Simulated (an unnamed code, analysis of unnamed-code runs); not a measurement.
Computed results, one entry a study.

## ΔSCF for NV in C (Fd-3m)

The cell holds 63 atoms: 62 C and 1 N. Its edges and angles: a = 7.143 Å, b = 7.143 Å, c = 7.143 Å, α = 90.0°, β = 90.0°, γ = 90.0°. It derives from C (space group Fd-3m). Nearest the centre at fractional (0.438, 0.438, 0.562): N16 at 0.90 Å, C27 at 1.92 Å, C12 at 1.93 Å, C42 at 1.93 Å, C23 at 2.10 Å, C60 at 2.10 Å, C38 at 2.11 Å, C29 at 2.62 Å. The cell carries charge −1.

| Property | Result |
| --- | --- |
| method | plane-wave PAW DFT, PBE0; Delta-SCF with one electron moved between two levels, relaxation of all atoms (and 4 further levels or steps) |
| program | unnamed code and analysis of the unnamed code runs 0.2.0 |
| settings of one run | cutoff 420 eV, 1×1×1 k-mesh, smearing width 0.01 eV, transition between two localised levels, KS gap 3.6236 eV, participation (12.1284, 6.16853), PAW set soft 2, cell from the host's, relaxed in a run of its own |
| cost | 21 runs, 20 min in all on 4 threads of Arm Neoverse V2, shared host (the runs of this entry) |
| notes | The cell carries charge −1 in a uniform background. The run is spin-polarised, with a total moment of 2.00 μB a cell (absolute 2.35). One k-point samples the zone, so gaps and level spacings can miss the band edges. The program’s warnings: moment headroom below auto and structure snapped to symmetry. The transition’s oscillator strength, for one electron and summed over the 2 partners of the upper level, is 0.30. Dipoles at one k-point of a small cell are rough, and the lifetime can be off by several times. Against the measured 1.945 eV (arxiv:1807.08889), the computed zero-phonon line (PBE0) is 2.434 eV: 0.489 eV too high (25 %). What this leaves open: sampling at the zone centre alone can move energies of charged and open-shell states by tenths of an eV or more in cells of this size; the images are only 7.1 Å apart. |
| zero-phonon energy (PBE0) | 2.43 eV |
| vertical absorption | 2.61 eV |
| vertical emission | 2.28 eV |
| Stokes shift | 0.33 eV |
| ΔQ | 0.47 amu½ Å |
| Huang–Rhys factor on the line (ground state) | 2.0 |
| phonon energy of the effective mode | 76 meV |
| radiative lifetime | 16 ns |
| zero-phonon line (PBE0), computed and measured | 2.434 and 1.945 eV |

NV at charge −1 has its zero-phonon energy at 2.43 eV under PBE0, absorbs at 2.61 eV and emits at 2.28 eV. From the lower to the upper state's minimum the largest moves are 0.05 to 0.06 Å, by 3 C and 1 N atoms, 0.9 to 2.1 Å from the defect's centre.

[Hosts, paths, dates, database ids (printed as entryN), source tags and the programs' standing remarks are cut or masked in the printed files.]
